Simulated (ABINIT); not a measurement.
# BaF2 (Frankdicksonite): G0W0 with ABINIT, start to end

How does a plane-wave GW calculation on BaF2 (Frankdicksonite) run from the first input to the gap?

Main program and level: ABINIT 10.8.3; PBE and many-body steps on it, plane waves.

## (1) Set-up

It takes space group Fm-3m (No. 225, cubic). The conventional cell has a = 6.200 Å, b = 6.200 Å, c = 6.200 Å, α = 90.00°, β = 90.00°, γ = 90.00°. Nearest to Ba lie 8 F at 2.68 Å. Nearest to F lie 4 Ba at 2.68 Å. Farther neighbours and most contacts between anions are not listed.

The cell and positions come from the Crystallography Open Database and are kept as given unless a step says otherwise.

## (2) Ground state

This step: ABINIT 10.8.3; DFT, PBE with spin-orbit coupling, plane waves, norm-conserving pseudopotentials.

The ground-state density comes first.

The input, run.abi:

```
acell 3*1.0 Angstrom
rprim 
  0.000000000000 3.100050000000 3.100050000000
  3.100050000000 0.000000000000 3.100050000000
  3.100050000000 3.100050000000 0.000000000000
ntypat 2
znucl 56 9
natom 3
typat 1 2 2
xred 
  0.000000000000 0.000000000000 0.000000000000
  0.250000000000 0.250000000000 0.250000000000
  0.750000000000 0.750000000000 0.750000000000
pp_dirpath "pseudos"
pseudos "Ba.upf, F.upf"
ecut 36
nspinor 2
ngkpt 4 4 4
nshiftk 1
shiftk 0 0 0
kptopt 1
chksymbreak 0
nband 34
occopt 1
tolvrs 1e-10
nstep 60
prtwf 0
optforces 0
optstress 0
indata_prefix "in"
outdata_prefix "out"
tmpdata_prefix "tmp"
```

The run is started by

```sh
$ OMP_NUM_THREADS=1 mpirun -n 4 abinit run.abi > log
```

Numbers of over 12 decimals in the logs are rounded to 6 here.

What it wrote:

```text
.Version 10.8.3 of ABINIT. v10.8.2 released Aug 2026.

 Symmetries : space group Fm -3 m (#225); Bravais cF (face-center cubic)
================================================================================
 Values of the parameters that define the memory need of the present run
     intxc =       0    ionmov =       0      iscf =       7    lmnmax =      18
     lnmax =      18     mgfft =      48  mpssoang =       5    mqgrid =    3001
     natom =       3  nloc_mem =       1    nspden =       1   nspinor =       2
    nsppol =       1      nsym =      48    n1xccc =    2501    ntypat =       2
    occopt =       1   xclevel =       2
-    mband =          34        mffmem =           1         mkmem =           2
       mpw =        4184          nfft =      110592          nkpt =           8
================================================================================
  Rough estimation (10% accuracy) of disk space for files :
================================================================================

--------------------------------------------------------------------------------
------------- Echo of variables that govern the present computation ------------
--------------------------------------------------------------------------------
 -outvars: echo values of preprocessed input variables --------
            acell      1.8897261259E+00  1.8897261259E+00  1.8897261259E+00 Bohr

      chksymbreak           0
             ecut      3.60000000E+01 Hartree
-          fftalg         312

              ixc     -101130
              kpt      0.00000000E+00  0.00000000E+00  0.00000000E+00
                       2.50000000E-01  0.00000000E+00  0.00000000E+00
                       5.00000000E-01  0.00000000E+00  0.00000000E+00
                       2.50000000E-01  2.50000000E-01  0.00000000E+00
                       5.00000000E-01  2.50000000E-01  0.00000000E+00
                      -2.50000000E-01  2.50000000E-01  0.00000000E+00
                       5.00000000E-01  5.00000000E-01  0.00000000E+00
                      -2.50000000E-01  5.00000000E-01  2.50000000E-01
         kptrlatt        4    0    0      0    4    0      0    0    4
          kptrlen      3.31392408E+01
P           mkmem           2
            natom           3
            nband          34
            ngfft          48      48      48
             nkpt           8
          nspinor           2
            nstep          60
             nsym          48
           ntypat           2
              occ      1.000000  1.000000  1.000000  1.000000  1.000000  1.000000
                       1.000000  1.000000  1.000000  1.000000  1.000000  1.000000
                       1.000000  1.000000  1.000000  1.000000  1.000000  1.000000
                       1.000000  1.000000  1.000000  1.000000  1.000000  1.000000
                       0.000000  0.000000  0.000000  0.000000  0.000000  0.000000
                       0.000000  0.000000  0.000000  0.000000
        optforces           0
        optstress           0
            prtwf           0
            rprim      0.0000000000E+00  3.1000500000E+00  3.1000500000E+00
                       3.1000500000E+00  0.0000000000E+00  3.1000500000E+00
                       3.1000500000E+00  3.1000500000E+00  0.0000000000E+00
          spgroup         225

           tolvrs      1.00000000E-10

             xred      0.0000000000E+00  0.0000000000E+00  0.0000000000E+00
                       2.5000000000E-01  2.5000000000E-01  2.5000000000E-01
[...]
znucl       56.00000    9.00000

================================================================================

 chkinp: Checking input parameters for consistency.

================================================================================
== DATASET  1 ==================================================================
-   mpi_nproc: 4, omp_nthreads: 1 (-1 if OMP is not activated)

--- !DatasetInfo
iteration_state: {dtset: 1, }
dimensions: {natom: 3, nkpt: 8, mband: 34, nsppol: 1, nspinor: 2, nspden: 1, mpw: 4184, }
cutoff_energies: {ecut:  36.0, pawecutdg:  -1.0, }
electrons: {nelect:   2.40000000E+01, charge:   0.00000000E+00, occopt:   1.00000000E+00, tsmear:   1.00000000E-02, }

 Real(R)+Recip(G) space primitive vectors, cartesian coordinates (Bohr,Bohr^-1):
 R(1)=  0.0000000  5.8582455  5.8582455  G(1)= -0.0853498  0.0853498  0.0853498
 R(2)=  5.8582455  0.0000000  5.8582455  G(2)=  0.0853498 -0.0853498  0.0853498
 R(3)=  5.8582455  5.8582455  0.0000000  G(3)=  0.0853498  0.0853498 -0.0853498
 Unit cell volume ucvol=  4.0209872E+02 bohr^3
 Angles (23,13,12)=  6.00000000E+01  6.00000000E+01  6.00000000E+01 degrees

 getcut: wavevector=  0.0000  0.0000  0.0000  ngfft=  48  48  48
         ecut(hartree)=     36.000   => boxcut(ratio)=   2.14507

--- Pseudopotential description ------------------------------------------------
- Ba Generated using ONCVPSP code by D. R. Hamann
- 56.00000  10.00000  180419                  znucl, zion, pspdat
12 -101130 2 -1 1958                          pspcod,pspxc,lmax,lloc,mmax
     nproj     2     4     4     0
     spin-orbit psp
        nprojso     4     4     0
  pspatm : epsatm=   26.75230557
         --- l  ekb(1:nproj) -->
[...]
1    4.978102    0.415169    0.012799    0.000491
             2    2.533363    0.416634    0.001442    0.000020
  spin-orbit 1   -0.421689    0.288442    0.063418   -0.006729
  spin-orbit 2    0.049983   -0.043624    0.011004   -0.000570
 pspatm: atomic psp has been read  and splines computed

- F Generated using ONCVPSP code by D. R. Hamann
-  9.00000   7.00000  180423                  znucl, zion, pspdat
12 -101130 2 -1 832                           pspcod,pspxc,lmax,lloc,mmax
     nproj     2     2     2     0
     spin-orbit psp
        nprojso     3     2     0
  pspatm : epsatm=    4.87862678
         --- l  ekb(1:nproj) -->
[...]
spin-orbit 1    0.008185    0.003003   -0.000071
  spin-orbit 2   -0.008568    0.000210
 pspatm: atomic psp has been read  and splines computed

   8.76229419E+02                                ecore*ucvol(ha*bohr**3)
--------------------------------------------------------------------------------

_setup2: Arith. and geom. avg. npw (full set) are    4153.047    4153.033

================================================================================

--- !BeginCycle
iteration_state: {dtset: 1, }
solver: {iscf: 7, nstep: 60, nline: 4, wfoptalg: 0, }
tolerances: {tolvrs: 1.00E-10, }

     iter   Etot(hartree)      deltaE(h)  residm     vres2
 ETOT  1  -77.498676786685    -7.750E+01 9.563E-02 5.633E+02
 ETOT  2  -77.501150096535    -2.473E-03 6.534E-03 6.171E+02
 ETOT  3  -77.665157780313    -1.640E-01 3.481E-03 2.185E+01
 ETOT  4  -77.669210895442    -4.053E-03 1.652E-03 8.331E-01
 ETOT  5  -77.669285784206    -7.489E-05 1.543E-03 4.268E-02
 ETOT  6  -77.669287026971    -1.243E-06 2.281E-03 3.885E-03
 ETOT  7  -77.669287230785    -2.038E-07 1.266E-04 2.507E-05
 ETOT  8  -77.669287231418    -6.333E-10 1.510E-04 1.409E-06
 ETOT  9  -77.669287231475    -5.726E-11 5.893E-05 4.149E-08
 ETOT 10  -77.669287231474     9.521E-13 1.387E-05 8.818E-11

 At SCF step   10       vres2   =  8.82E-11 < tolvrs=  1.00E-10 =>converged.

--- !ResultsGS
iteration_state: {dtset: 1, }
comment   : Summary of ground state results
lattice_vectors:
- [  0.0000000,   5.8582455,   5.8582455, ]
- [  5.8582455,   0.0000000,   5.8582455, ]
- [  5.8582455,   5.8582455,   0.0000000, ]
lattice_lengths: [   8.28481,    8.28481,    8.28481, ]
lattice_angles: [ 60.000,  60.000,  60.000, ] # degrees, (23, 13, 12)
lattice_volume:   4.0209872E+02
convergence: {deltae:  9.521E-13, res2:  8.818E-11, residm:  1.387E-05, diffor:  0.000E+00, }
etotal    :  -7.76692872E+01
entropy   :   0.00000000E+00
fermie    :   2.78021492E-02
cartesian_stress_tensor: null
pressure_GPa: null
xred      :
- [  0.0000E+00,   0.0000E+00,   0.0000E+00, Ba]
- [  2.5000E-01,   2.5000E-01,   2.5000E-01,  F]
- [  7.5000E-01,   7.5000E-01,   7.5000E-01,  F]
cartesian_forces: null
force_length_stats: {min: null, max: null, mean: null, }

 Integrated electronic density in atomic spheres:
 ------------------------------------------------
 Atom  Sphere_radius  Integrated_density
[...]
2        2.00000          7.03217497
    3        2.00000          7.03217497
================================================================================

 ----iterations are completed or convergence reached----

 Mean square residual over all n,k,spin=   22.257E-08; max=  13.867E-06
 reduced coordinates (array xred) for    3 atoms
       0.000000000000      0.000000000000      0.000000000000
       0.250000000000      0.250000000000      0.250000000000
       0.750000000000      0.750000000000      0.750000000000
 rms dE/dt=  0.0000E+00; max dE/dt=  0.0000E+00; dE/dt below (all hartree)
    1       0.000000000000      0.000000000000      0.000000000000
    2       0.000000000000      0.000000000000      0.000000000000
    3       0.000000000000      0.000000000000      0.000000000000

 cartesian coordinates (angstrom) at end:
    1      0.000000     0.000000     0.000000
    2      1.550025     1.550025     1.550025
    3      4.650075     4.650075     4.650075
 length scales=  1.889726125908  1.889726125908  1.889726125908 bohr
              =  1.000000000000  1.000000000000  1.000000000000 angstroms
 prteigrs : about to open file out_EIG
 Fermi (or HOMO) energy (hartree) =   0.02780   Average Vxc (hartree)=  -0.32608
 Eigenvalues (hartree) for nkpt=   8  k points:
 kpt#   1, nband= 34, wtk=  0.01563, kpt=  0.0000  0.0000  0.0000 (reduced coord)
  -0.81848   -0.81848   -0.66620   -0.66620   -0.66413   -0.66413   -0.31398   -0.31398
  -0.23895   -0.23895   -0.23895   -0.23895   -0.02806   -0.02806   -0.02651   -0.02651
  -0.02651   -0.02651    0.02099    0.02099    0.02574    0.02574    0.02574    0.02574
   0.27775    0.27775    0.36698    0.36698    0.36698    0.36698    0.44648    0.44648
   0.44681    0.44901
 prteigrs : prtvol=0 or 1, do not print more k-points.

--- !EnergyTerms
iteration_state     : {dtset: 1, }
comment             : Components of total free energy in Hartree
kinetic             :  3.89472665582676E+01
hartree             :  2.09997262980424E+01
xc                  : -1.78640636151514E+01
Ewald energy        : -5.28801067633084E+01
psp_core            :  2.17914002213557E+00
local_psp           : -6.73210034269191E+01
non_local_psp       : -1.73024630454080E+00
total_energy        : -7.76692872314742E+01
total_energy_eV     : -2.11348897430568E+03
band_energy         : -5.85698801619799E+00

== END DATASET(S) ==============================================================
================================================================================

 -outvars: echo values of variables after computation  --------
           etotal     -7.7669287231E+01
            nband          34
             nkpt           8
          spgroup         225
 [... the other variables as echoed above ...]

 Calculation completed.
```

It took 32 s on 4 MPI ranks of Arm Neoverse V1, shared host; peak memory 0.37 GiB; 2.1 min of CPU time.

This step gave:

```
total energy               : -2113.4890 eV
gap                        : 6.801 eV
k of the valence top       : -0.25, 0.25, 0
k of the conduction bottom : 0, 0, 0
least direct gap           : 6.858 eV
```

The gap is indirect, with the least direct gap 0.06 eV higher.

[end of part 1 of 3]

[Paths, hosts, dates, memory and timing lines, banners, echoed tables and standing remarks are left out of the program output.]

[Logs are printed without paths, hosts, clocks, repeated set-up lines and the standing remarks that a program may print on its own settings, such as how far it seeks lower states.]

[Runs of the session that timed out or met a known fault of the program may be left out.]

[Hosts, paths, dates, database ids (printed as entryN), source tags and the programs' standing remarks are cut or masked in the printed files.]

[G0W0 gaps are taken among the corrected bands and points alone; a level outside them can change the order at an edge.]

[Where the unnamed code stands beside ABINIT at settings called matched, ABINIT's density can come from a denser mesh and the files from another edition; pairs whose starting gaps differed by over 0.03 eV were left out, so agreement reads better than it is.]
